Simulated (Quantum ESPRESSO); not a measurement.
# Monolayer MgAl2S4: surface electronic structure, part 5 of 7

Wanted: the bands by layer, the work function or ionisation potential, and valence spectra of monolayer MgAl2S4.

Quantum ESPRESSO 7.5; DFT, PBEsol, plane waves, ultrasoft GBRV pseudopotentials, scalar-relativistic.

So far. Step 2 (The crystal that the slab is cut from): At this level the gap is 1.89 eV on the k-mesh of the self-consistent run, which can miss the band edges.

## 6. Projected DOS and spectra (continued)

The broadened DOS, unweighted empty DOS by E, zero at the valence-band maximum; read off at these points:

```tsv
E (eV)	broadened DOS, unweighted empty DOS (states/eV/cell)
-0.95	0
-0.85	0
-0.65	0
-0.55	0
-0.45	0
-0.25	0
-0.15	0
-0.05	0
0.15	0
0.25	0
0.45	0
0.55	0
0.65	0
0.85	0
0.95	5.1e-6
1.05	3.4e-5
1.25	8.9e-4
1.35	0.00352
1.45	0.0117
1.65	0.0801
1.75	0.167
1.85	0.303
2.05	0.718
2.15	0.974
2.25	1.24
2.45	1.71
2.55	1.88
2.65	2.02
2.85	2.42
2.95	2.73
3.15	3.41
3.25	3.67
3.35	3.81
3.55	3.72
3.65	3.62
3.75	3.59
3.95	3.83
4.05	3.96
```

Recipe: projected DOS times atomic cross section and asymmetry factor (unpolarised light, 54.7° from the beam), occupied states only, a Lorentzian width of 0.05 eV growing by 0.05 eV per eV of binding energy, and a resolution of 0.2 eV. Each atom is damped by exp[−depth/(λ cos θ)], θ = 75° from the normal, λ from the universal curve. Curves are cut 10 eV under the photon energy, above any shell that the free atom's threshold puts out of reach, or at the lower edge of the window: 10.6 eV at 21.2 eV, 15.9 eV at 150 eV, 15.9 eV at 1486.7 eV and 15.9 eV at 5414.7 eV. A star in tables and legends marks shells that hold the states left over by the projection (1.2 % of the filled ones), a stand-in for orbitals that the files don't project on. Matrix elements of the solid and inelastic losses aren't modelled, nor non-dipole terms, which matter above 3 keV.

How the area divides among the shells (%):

```tsv
shell	21.2 eV	150 eV	1486.7 eV	5414.7 eV
S 3s	0.0	23.0	53.0	75.3
S 3p	98.3	71.6	40.6	18.1
Al 3s	0.8	2.2	4.5	5.4
Al 3p	0.7	3.0	1.1	0.4
```

## 7. Bands by layer

The bands are solved at chosen points on the fixed potential, and their plane-wave coefficients give each state's share by layer.

File bands.in:

```
&control
  calculation = 'bands'
  prefix = 'pes'
  outdir = './tmp'
  pseudo_dir = './pp'
  verbosity = 'high'
/
&system
  ibrav = 0
  nat = 7
  ntyp = 3
  ecutwfc = 40.0
  ecutrho = 200.0
  occupations = 'smearing'
  nbnd = 29
  smearing = 'fd'
  degauss = 0.00147
/
&electrons
  conv_thr = 7e-09
  mixing_beta = 0.3
  electron_maxstep = 120
  mixing_mode = 'local-TF'
  diago_full_acc = .true.
/
ATOMIC_SPECIES
S 32.0600 s_pbesol_v1.4.uspp.F.UPF
Al 26.9815 al_pbesol_v1.uspp.F.UPF
Mg 24.3050 mg_pbesol_v1.4.uspp.F.UPF
CELL_PARAMETERS angstrom
 3.641045120 -0.000000000 0.000000000
 -1.820522560 3.153237570 0.000000000
 0.000000000 0.000000000 24.038372240
ATOMIC_POSITIONS crystal
S 0.666666670 0.333333330 0.687466680
Al 0.333333330 0.666666670 0.646492830
S 0.333333330 0.666666670 0.556897070
Mg 0.666666670 0.333333330 0.500000000
S 0.000000000 0.000000000 0.443102930
Al 0.000000000 0.000000000 0.353507170
S 0.666666670 0.333333330 0.312533320
K_POINTS crystal
48
 0.33333333 0.33333333 0.00000000 1
 0.31666667 0.31666667 0.00000000 1
 0.30000000 0.30000000 0.00000000 1
 0.28333333 0.28333333 0.00000000 1
 0.26666667 0.26666667 0.00000000 1
 0.25000000 0.25000000 0.00000000 1
 ! [... 40 more points ...]
 0.36666667 0.26666667 0.00000000 1
 0.35000000 0.30000000 0.00000000 1
```

On the command line:

```sh
$ OMP_NUM_THREADS=1 mpirun -n 8 pw.x -nk 8 -in bands.in > bands.out
```

The program printed:

```text
[banner, memory and clock lines left out]
Program PWSCF v.7.5 starts

          URL

     Atomic positions and unit cell read from directory:
     ./tmp/pes.save/

     Message from routine setup:
     using ibrav=0 with symmetry is DISCOURAGED, use correct ibrav instead

     G-vector sticks info

     bravais-lattice index     =            0
     lattice parameter (alat)  =       6.8806  a.u.
     unit-cell volume          =    1862.4491 (a.u.)^3
     number of atoms/cell      =            7
     number of atomic types    =            3
     number of electrons       =        40.00
     number of Kohn-Sham states=           29
     kinetic-energy cutoff     =      40.0000  Ry
     charge density cutoff     =     200.0000  Ry
     Exchange-correlation= SLA  PW   PSX  PSC
                           (   1   4  10   8   0   0   0)

     celldm(1)=   6.880578  celldm(2)=   0.000000  celldm(3)=   0.000000
     celldm(4)=   0.000000  celldm(5)=   0.000000  celldm(6)=   0.000000

     crystal axes: (cart. coord. in units of alat)
               a(1) = (   1.000000  -0.000000   0.000000 )
               a(2) = (  -0.500000   0.866025   0.000000 )
               a(3) = (   0.000000   0.000000   6.602053 )

     reciprocal axes: (cart. coord. in units 2 pi/alat)
               b(1) = (  1.000000  0.577350 -0.000000 )
               b(2) = (  0.000000  1.154701 -0.000000 )
               b(3) = ( -0.000000 -0.000000  0.151468 )

     PseudoPot. # 1 for S  read from file:
     ./pp/s_pbesol_v1.4.uspp.F.UPF
     Pseudo is Ultrasoft + core correction, Zval =  6.0
     Generated by new atomic code, or converted to UPF format
     Using radial grid of  907 points,  6 beta functions with:
                l(1) =   0
                l(2) =   0
                l(3) =   1
                l(4) =   1
                l(5) =   2
                l(6) =   2
     Q(r) pseudized with  8 coefficients,  rinner =    1.300   1.300   1.300
                                                       1.300   1.300

     PseudoPot. # 2 for Al read from file:
     ./pp/al_pbesol_v1.uspp.F.UPF
     Pseudo is Ultrasoft + core correction, Zval =  3.0
     Generated by new atomic code, or converted to UPF format
     Using radial grid of  893 points,  3 beta functions with:
                l(1) =   0
                l(2) =   1
                l(3) =   2
     Q(r) pseudized with  8 coefficients,  rinner =    0.900   0.900   0.900
                                                       0.900   0.900

     PseudoPot. # 3 for Mg read from file:
     ./pp/mg_pbesol_v1.4.uspp.F.UPF
     Pseudo is Ultrasoft, Zval = 10.0
     Generated by new atomic code, or converted to UPF format
     Using radial grid of  821 points,  7 beta functions with:
                l(1) =   0
                l(2) =   0
                l(3) =   0
                l(4) =   1
                l(5) =   1
                l(6) =   2
                l(7) =   2
     Q(r) pseudized with  8 coefficients,  rinner =    1.200   1.200   1.200
                                                       1.200   1.200

     atomic species   valence    mass     pseudopotential
     S                 6.00    32.06000     S ( 1.00)
     Al                3.00    26.98150     Al( 1.00)
     Mg               10.00    24.30500     Mg( 1.00)

     12 Sym. Ops., with inversion, found ( 6 have fractional translation)

                                    s                        frac. trans.

      isym =  1     identity

 cryst.   s( 1) = (     1          0          0      )
                  (     0          1          0      )
                  (     0          0          1      )

 cart.    s( 1) = (  1.0000000  0.0000000  0.0000000 )
                  (  0.0000000  1.0000000  0.0000000 )
                  (  0.0000000  0.0000000  1.0000000 )

      isym =  2     180 deg rotation - cart. axis [1,0,0]

 cryst.   s( 2) = (     1          0          0      )    f =( -0.3333333 )
                  (    -1         -1          0      )       (  0.3333333 )
                  (     0          0         -1      )       ( -0.0000000 )

 cart.    s( 2) = (  1.0000000  0.0000000  0.0000000 )    f =( -0.5000000 )
                  (  0.0000000 -1.0000000  0.0000000 )       (  0.2886751 )
                  (  0.0000000  0.0000000 -1.0000000 )       ( -0.0000000 )

      isym =  3     120 deg rotation - cryst. axis [0,0,1]

 cryst.   s( 3) = (     0          1          0      )
                  (    -1         -1          0      )
                  (     0          0          1      )

 cart.    s( 3) = ( -0.5000000 -0.8660254  0.0000000 )
                  (  0.8660254 -0.5000000  0.0000000 )
                  (  0.0000000  0.0000000  1.0000000 )

      isym =  4     120 deg rotation - cryst. axis [0,0,-1]

 cryst.   s( 4) = (    -1         -1          0      )
                  (     1          0          0      )
                  (     0          0          1      )

 cart.    s( 4) = ( -0.5000000  0.8660254  0.0000000 )
                  ( -0.8660254 -0.5000000  0.0000000 )
                  (  0.0000000  0.0000000  1.0000000 )

      isym =  5     180 deg rotation - cryst. axis [0,1,0]

 cryst.   s( 5) = (    -1         -1          0      )    f =( -0.3333333 )
                  (     0          1          0      )       (  0.3333333 )
                  (     0          0         -1      )       ( -0.0000000 )

 cart.    s( 5) = ( -0.5000000 -0.8660254  0.0000000 )    f =( -0.5000000 )
                  ( -0.8660254  0.5000000  0.0000000 )       (  0.2886751 )
                  (  0.0000000  0.0000000 -1.0000000 )       ( -0.0000000 )

      isym =  6     180 deg rotation - cryst. axis [1,1,0]

 cryst.   s( 6) = (     0          1          0      )    f =( -0.3333333 )
                  (     1          0          0      )       (  0.3333333 )
                  (     0          0         -1      )       ( -0.0000000 )

 cart.    s( 6) = ( -0.5000000  0.8660254  0.0000000 )    f =( -0.5000000 )
                  (  0.8660254  0.5000000  0.0000000 )       (  0.2886751 )
                  (  0.0000000  0.0000000 -1.0000000 )       ( -0.0000000 )

      isym =  7     inversion

 cryst.   s( 7) = (    -1          0          0      )    f =( -0.3333333 )
                  (     0         -1          0      )       (  0.3333333 )
                  (     0          0         -1      )       ( -0.0000000 )

 cart.    s( 7) = ( -1.0000000  0.0000000  0.0000000 )    f =( -0.5000000 )
                  (  0.0000000 -1.0000000  0.0000000 )       (  0.2886751 )
                  (  0.0000000  0.0000000 -1.0000000 )       ( -0.0000000 )

      isym =  8     inv. 180 deg rotation - cart. axis [1,0,0]

[...]
k(    8) = (   0.2166667   0.3752777   0.0000000), wk =   0.0416667
        k(    9) = (   0.2000000   0.3464102   0.0000000), wk =   0.0416667
        k(   10) = (   0.1833333   0.3175426   0.0000000), wk =   0.0416667
        k(   11) = (   0.1666667   0.2886751   0.0000000), wk =   0.0416667
        k(   12) = (   0.1500000   0.2598076   0.0000000), wk =   0.0416667
        k(   13) = (   0.1333333   0.2309401   0.0000000), wk =   0.0416667
        k(   14) = (   0.1166667   0.2020726   0.0000000), wk =   0.0416667
        k(   15) = (   0.1000000   0.1732051   0.0000000), wk =   0.0416667
        k(   16) = (   0.0833333   0.1443376   0.0000000), wk =   0.0416667
[...]
cryst. coord.
[...]
k(   41) = (   0.4666667   0.0666667   0.0000000), wk =   0.0416667
        k(   42) = (   0.4500000   0.1000000   0.0000000), wk =   0.0416667
        k(   43) = (   0.4333333   0.1333333   0.0000000), wk =   0.0416667
        k(   44) = (   0.4166667   0.1666667   0.0000000), wk =   0.0416667
        k(   45) = (   0.4000000   0.2000000   0.0000000), wk =   0.0416667
        k(   46) = (   0.3833333   0.2333333   0.0000000), wk =   0.0416667
        k(   47) = (   0.3666667   0.2666667   0.0000000), wk =   0.0416667
        k(   48) = (   0.3500000   0.3000000   0.0000000), wk =   0.0416667

     Dense  grid:    89053 G-vectors     FFT dimensions: (  36,  36, 216)

     Smooth grid:    63669 G-vectors     FFT dimensions: (  27,  27, 192)

     Dynamical RAM for                 wfc:       3.52 MB

     Dynamical RAM for     wfc (w. buffer):       3.52 MB

     Dynamical RAM for           str. fact:       4.08 MB

     Dynamical RAM for           local pot:       0.00 MB

     Dynamical RAM for          nlocal pot:      13.23 MB

     Dynamical RAM for                qrad:       4.54 MB

     Dynamical RAM for          rho,v,vnew:      10.48 MB

     Dynamical RAM for           G-vectors:       5.58 MB

     Dynamical RAM for          h,s,v(r/c):       0.15 MB

     Dynamical RAM for          <psi|beta>:       0.05 MB

     Dynamical RAM for                 psi:       7.04 MB

     Dynamical RAM for                hpsi:       7.04 MB

     Dynamical RAM for                spsi:       7.04 MB

     Dynamical RAM for      wfcinit/wfcrot:       7.06 MB

     Dynamical RAM for           addusdens:      36.69 MB

     The potential is recalculated from file :
     ./tmp/pes.save/charge-density

     negative rho (up, down):  1.549E-04 0.000E+00
     Starting wfcs are   29 randomized atomic wfcs

     Band Structure Calculation
     Davidson diagonalization with overlap

     Computing kpt #:     1  of     6 on this pool

     Computing kpt #:     2  of     6 on this pool

     Computing kpt #:     3  of     6 on this pool

     Computing kpt #:     4  of     6 on this pool

     Computing kpt #:     5  of     6 on this pool

     Computing kpt #:     6  of     6 on this pool

     ethr =  1.75E-11,  avg # of iterations = 79.2

     End of band structure calculation

          k = 0.3333 0.5774 0.0000 (  7971 PWs)   bands (ev):

   -73.8792 -40.8576 -40.8576 -40.8277 -12.6763 -12.6763 -11.4442 -11.4442
    -6.1473  -6.1473  -5.0756  -5.0756  -3.7669  -3.5496  -3.5496  -3.1204
    -2.3145  -1.9304  -1.9304  -1.6086   3.4679   3.4679   4.6405   4.6405
     4.7666   6.5420   6.6132   6.6132   7.0169

          k = 0.3167 0.5485 0.0000 (  7953 PWs)   bands (ev):

   -73.8792 -40.8579 -40.8573 -40.8277 -12.6832 -12.6831 -11.4736 -11.4211
    -6.1608  -6.1533  -5.0503  -5.0304  -3.7879  -3.5586  -3.5508  -3.0815
    -2.3145  -1.9409  -1.9206  -1.5808   3.3931   3.5512   4.5237   4.7324
     4.7951   6.4300   6.4838   6.5432   7.0486

          k = 0.3000 0.5196 0.0000 (  7973 PWs)   bands (ev):

   -73.8792 -40.8582 -40.8569 -40.8277 -12.7052 -12.7048 -11.5121 -11.4025
    -6.1823  -6.1632  -4.9666  -4.9269  -3.8189  -3.6103  -3.5431  -2.9818
    -2.3076  -1.9797  -1.8770  -1.5108   3.3468   3.6311   4.4008   4.7999
     4.8582   6.2418   6.2789   6.4219   7.0083

          k = 0.2833 0.4907 0.0000 (  7967 PWs)   bands (ev):

   -73.8792 -40.8583 -40.8566 -40.8277 -12.7438 -12.7429 -11.5599 -11.3895
    -6.1923  -6.1577  -4.8450  -4.7831  -3.8332  -3.6706  -3.5542  -2.8533
    -2.2816  -2.0303  -1.8082  -1.4179   3.3350   3.7073   4.2944   4.8288
     4.9322   6.0462   6.0952   6.3225   6.8838

          k = 0.2667 0.4619 0.0000 (  7981 PWs)   bands (ev):

   -73.8792 -40.8584 -40.8562 -40.8277 -12.7994 -12.7975 -11.6168 -11.3832
    -6.1777  -6.1243  -4.7021  -4.6124  -3.8304  -3.7220  -3.5789  -2.7156
    -2.2322  -2.0802  -1.7216  -1.3127   3.3585   3.7762   4.2163   4.8125
     4.9935   5.8521   5.9600   6.2788   6.7341

          k = 0.2500 0.4330 0.0000 (  7981 PWs)   bands (ev):

   -73.8793 -40.8584 -40.8559 -40.8278 -12.8708 -12.8676 -11.6824 -11.3844
[...]
5.0170   5.6610   5.8907   6.2932   6.5999

          k = 0.2333 0.4041 0.0000 (  7971 PWs)   bands (ev):

[...]
4.9881   5.4771   5.8904   6.3305   6.5051

          k = 0.2167 0.3753 0.0000 (  7985 PWs)   bands (ev):

[...]
4.9136   5.3070   5.9442   6.2830   6.4533

          k = 0.2000 0.3464 0.0000 (  7959 PWs)   bands (ev):

[...]
4.8164   5.1650   6.0289   6.1522   6.4096

          k = 0.1833 0.3175 0.0000 (  7965 PWs)   bands (ev):

[...]
4.7392   5.0853   6.0172   6.0826   6.3226

          k = 0.1667 0.2887 0.0000 (  7949 PWs)   bands (ev):

[...]
4.7479   5.1078   5.8883   5.9519   6.3759

          k = 0.1500 0.2598 0.0000 (  7943 PWs)   bands (ev):

[...]
4.8421   5.2207   5.7536   5.7627   6.4343

          k = 0.1333 0.2309 0.0000 (  7941 PWs)   bands (ev):

[...]
4.9655   5.3767   5.5638   5.6386   6.3309

          k = 0.1167 0.2021 0.0000 (  7915 PWs)   bands (ev):

[...]
5.0692   5.4038   5.4990   5.5465   6.1877

          k = 0.1000 0.1732 0.0000 (  7891 PWs)   bands (ev):

[...]
5.0857   5.3136   5.3941   5.6234   5.9906

          k = 0.0833 0.1443 0.0000 (  7885 PWs)   bands (ev):

[...]
4.9979   5.2857   5.2920   5.5758   5.7269

[...]
k = 0.4667 0.3464 0.0000 (  7990 PWs)   bands (ev):

[...]
5.3113   5.3950   5.7060   6.0778   6.5812

          k = 0.4500 0.3753 0.0000 (  7971 PWs)   bands (ev):

[...]
5.3583   5.4183   5.6844   6.0944   6.4828

          k = 0.4333 0.4041 0.0000 (  7971 PWs)   bands (ev):

[...]
5.2970   5.3028   5.8301   6.2151   6.4313

          k = 0.4167 0.4330 0.0000 (  7949 PWs)   bands (ev):

[...]
5.1391   5.2510   5.8677   6.4326   6.5446

          k = 0.4000 0.4619 0.0000 (  7977 PWs)   bands (ev):

[...]
4.9860   5.3083   5.8628   6.4729   6.9707

          k = 0.3833 0.4907 0.0000 (  7981 PWs)   bands (ev):

[...]
-6.2708  -6.2639  -4.7935  -4.7150  -3.9358  -3.7490  -3.3288  -2.9554
    -2.2647  -2.0520  -1.7942  -1.3887   3.1782   3.6537   4.3371   4.6398
     4.8638   5.5464   5.9190   6.5327   7.4028

          k = 0.3667 0.5196 0.0000 (  7969 PWs)   bands (ev):

   -73.8792 -40.8583 -40.8569 -40.8277 -12.6979 -12.6979 -11.4989 -11.4106
    -6.2073  -6.2017  -4.9477  -4.9010  -3.8593  -3.6755  -3.4144  -3.0220
    -2.3026  -2.0025  -1.8557  -1.5033   3.2840   3.6345   4.4369   4.7502
     4.8176   5.9244   6.1256   6.5906   7.3584

          k = 0.3500 0.5485 0.0000 (  7957 PWs)   bands (ev):

   -73.8792 -40.8580 -40.8573 -40.8277 -12.6822 -12.6822 -11.4706 -11.4235
    -6.1634  -6.1597  -5.0479  -5.0261  -3.7946  -3.5988  -3.4992  -3.0883
    -2.3138  -1.9562  -1.9053  -1.5801   3.3797   3.5574   4.5384   4.7077
     4.7995   6.3238   6.4338   6.6202   7.1335

     XML data file, pseudopotentials, collected wavefunctions

                                        0.00s GPU  (     487 calls)
```

Run time: 73 s. Hardware: 8 MPI ranks of Arm Neoverse N1, shared host; 9.7 min of CPU time.

A(k,E), total over k along the path and E. Zero: valence-band maximum.

Ten even steps from '_' (0.1 eV⁻¹) to '@' (7.2 eV⁻¹), each cell a mean:
```
::----------------==**@@@@@@##==::::......::::::....::::::::
----::::--====::::--==------==----::::::..__________..------
....::----====++==..__________........::::::......::--::....
--::::::....____..--..______..::--::____..::::::::::::::::--
____________________::::..::--....::--::..____....::::..____
______________________..::::__________..------::--..________
____________________________________________....____________
____________________________________________________________
____________________________________________________________
________________....::--==--::::....________________________
____________..::----==========--::................__________
______..::::::::::--::..____..::----::::..............______
::::--::::::::----::::::::::::::------::::::::::::::::::::::
============--::....::==**==::....::----::::::::----========
..::::::::....::--==**++--++**====----::::--::::::::::::....
--::......::====--==--......::==::--========++++==----------
++++++++++++------..__________..--::::::----::::--==----==++
......--==--::::..______________..::::::::--------====::....
::::--::____..........................______________..----::
::..______..::....______________....::..________________..::
::....::--::..____................__..::::______________..::
::::::..________________________________..----::::------::::
```
Columns: k along the path (Å⁻¹) from 0 to 2.72; rows upwards: E (eV) from -6.68 to 5.12.

A(k,E), top over k along the path and E. Zero: valence-band maximum.

Values in eV⁻¹, 12 rows by 16 columns, each cell a mean:
```
0.84 0.79 1.06 1.15 0.81 1.60 2.06 1.92 1.11 0.67 0.40 0.21 0.18 0.23 0.70 0.85
0.64 0.78 0.90 1.07 1.28 0.42 0.19 0.22 0.56 0.40 0.48 0.56 0.46 0.63 0.77 0.62
0.17 0.16 0.09 0.08 0.14 0.65 0.70 0.75 0.53 0.69 0.74 0.50 0.46 0.72 0.39 0.19
0.03 0.03 0.03 0.03 0.03 0.06 0.19 0.11 0.05 0.05 0.14 0.49 0.64 0.21 0.04 0.03
0.02 0.02 0.02 0.02 0.03 0.04 0.05 0.04 0.03 0.03 0.03 0.04 0.05 0.03 0.02 0.02
0.03 0.03 0.04 0.06 0.08 0.11 0.12 0.12 0.09 0.06 0.06 0.06 0.06 0.05 0.03 0.03
0.18 0.18 0.18 0.19 0.23 0.24 0.25 0.24 0.23 0.23 0.21 0.18 0.15 0.15 0.17 0.18
0.55 0.54 0.52 0.40 0.58 1.20 1.75 1.53 0.90 0.57 0.49 0.55 0.52 0.51 0.51 0.55
0.50 0.44 0.50 1.06 1.25 1.00 0.46 0.69 1.17 0.98 1.06 1.13 1.24 0.96 0.54 0.50
0.27 0.74 1.05 0.74 0.62 0.31 0.28 0.29 0.45 0.72 0.52 0.38 0.31 0.60 0.77 0.27
0.83 0.46 0.28 0.58 0.36 0.21 0.19 0.20 0.26 0.53 0.33 0.09 0.07 0.08 0.33 0.83
0.79 0.77 0.61 0.17 0.08 0.12 0.15 0.14 0.10 0.11 0.51 0.72 0.59 0.65 0.75 0.79
```
Columns: k along the path (Å⁻¹) from 0 to 2.72; rows upwards: E (eV) from -6.68 to 5.12.

A(k,E), middle over k along the path and E. Zero: valence-band maximum.

Values in eV⁻¹, 12 rows by 16 columns, each cell a mean:
```
0.67 0.49 0.38 0.32 0.25 0.39 0.56 0.48 0.29 0.35 0.37 0.54 0.66 0.34 0.48 0.67
0.35 0.42 0.41 0.33 0.27 0.09 0.07 0.07 0.13 0.18 0.30 0.33 0.28 0.31 0.32 0.33
0.09 0.09 0.05 0.03 0.04 0.12 0.12 0.13 0.10 0.12 0.14 0.15 0.19 0.21 0.19 0.10
0.02 0.02 0.03 0.03 0.04 0.05 0.08 0.06 0.04 0.04 0.05 0.10 0.13 0.07 0.03 0.02
0.03 0.03 0.04 0.06 0.10 0.20 0.33 0.26 0.15 0.10 0.07 0.06 0.06 0.05 0.03 0.03
0.06 0.08 0.19 0.70 1.31 2.13 2.67 2.49 1.61 0.96 0.79 0.73 0.69 0.40 0.09 0.06
0.61 0.93 1.28 1.33 1.60 1.10 0.47 0.70 1.49 1.49 1.19 1.05 0.99 1.10 0.94 0.62
1.44 1.42 1.38 1.19 0.55 0.27 0.24 0.25 0.38 0.87 1.00 0.93 0.78 0.94 1.27 1.43
1.29 0.87 0.61 0.48 0.32 0.23 0.21 0.21 0.27 0.41 0.50 0.45 0.62 0.67 0.86 1.27
0.82 0.92 0.76 0.41 0.19 0.16 0.15 0.16 0.17 0.29 0.68 1.07 1.12 1.12 1.05 0.84
0.12 0.13 0.11 0.27 0.34 0.24 0.19 0.21 0.30 0.32 0.14 0.11 0.13 0.12 0.13 0.12
0.15 0.15 0.15 0.10 0.11 0.20 0.26 0.24 0.15 0.10 0.15 0.14 0.11 0.12 0.13 0.15
```
Columns: k along the path (Å⁻¹) from 0 to 2.72; rows upwards: E (eV) from -6.68 to 5.12.

(Part 5 of 7 ends here.)

[Logs are printed without paths, hosts, clocks, repeated set-up lines and the standing remarks that a program may print on its own settings, such as how far it seeks lower states.]

[Hosts, paths, dates, database ids (printed as entryN), source tags and the programs' standing remarks are cut or masked in the printed files.]

[Maps of the electrostatic potential energy from the unnamed code leave out the sawtooth potential of an applied field or a dipole correction, so their vacuum need not be flat; work functions include it.]
